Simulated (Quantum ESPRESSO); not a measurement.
GaP (F-43m): converging a phonon run. The structure is cubic, space group F-43m (No. 216). The conventional cell has a = 5.387 Å, b = 5.387 Å, c = 5.387 Å, α = 90.00°, β = 90.00°, γ = 90.00°. Nearest to Ga lie 4 P at 2.33 Å. Nearest to P lie 4 Ga at 2.33 Å. Farther neighbours are not listed. The calculation used DFT LDA, scalar-relativistic, plane waves, PseudoDojo norm-conserving pseudopotentials in Quantum ESPRESSO 7.5, with cutoff 80 Ry, 12×12×12 k-mesh, fixed occupations, response threshold 1.00e-18, field response on, q point (0, 0, 0) in one of its runs. The space group after relaxation is F-43m and the volume per atom is 19.5 Å³. The gap on the k-mesh is 1.39 eV. The highest optical zone-centre mode (no LO-TO term) is 365.2 cm⁻¹ and the highest mode moved by the LO-TO term is 395.3 cm⁻¹. The mean high-frequency dielectric constant is 10.8, the largest Born charge in size (third of the trace) is 2.06 e and the mean static dielectric constant is 12.6. The imaginary optical modes at the zone centre (no q mesh in this session) are none, the shift between the two tightest values of ecutwfc is 0.020 cm⁻¹ and the shift between the two tightest values of k divisions is 0 cm⁻¹. The shift between the two tightest values of ecutrho/ecutwfc is 0 cm⁻¹. The step to the tightest ecutrho/ecutwfc moves no mode (acoustic ones at Γ apart) by more than 0.05 cm⁻¹, and from ecutrho/ecutwfc 8 on these modes hold within 1 cm⁻¹ of the tightest run. Over the series in ecutrho/ecutwfc the highest listed mode runs from 365.2 to 365.2 cm⁻¹. These are harmonic frequencies at zero temperature: anharmonic shifts and linewidths and thermal expansion are left out.

Measured cost of this study's runs, whether or not they are used above (LDA, GaP, 2 atoms), on shared hosts:

| program | run | k-mesh | cutoff | hardware | runs | wall time |
| --- | --- | --- | --- | --- | --- | --- |
| Quantum ESPRESSO's pw.x | SCF | 2×2×2 to 16×16×16 | 28 Ry to 100 Ry | 8 MPI ranks of Intel Xeon at 2.70GHz | 23 | 2.3 to 26 s each |
| Quantum ESPRESSO's pw.x | cell relaxation | 10×10×10 | 80 Ry | 8 MPI ranks of Intel Xeon at 2.70GHz | 1 | 46 s |
| Quantum ESPRESSO's ph.x | phonons by linear response | 12×12×12 to 16×16×16 | 64 Ry to 100 Ry | 8 MPI ranks of Intel Xeon at 2.70GHz | 10 | 3.3 to 9 min each |
| Quantum ESPRESSO's dynmat.x | zone-centre modes, IR and Raman | 12×12×12 | 80 Ry | 1 thread of Intel Xeon at 2.70GHz | 2 | 0.69 to 0.75 s each |
| Quantum ESPRESSO's ph.x | phonons by linear response (altered settings) | 2×2×2 to 12×12×12 | 28 Ry to 80 Ry | 8 MPI ranks of Intel Xeon at 2.70GHz | 8 | 32 s to 2.5 min each |

Each time is that of one step. Some steps read the files of earlier runs, which need not all be listed here.

[Hosts, paths, dates, database ids (printed as entryN), source tags and the programs' standing remarks are cut or masked in the printed files.]
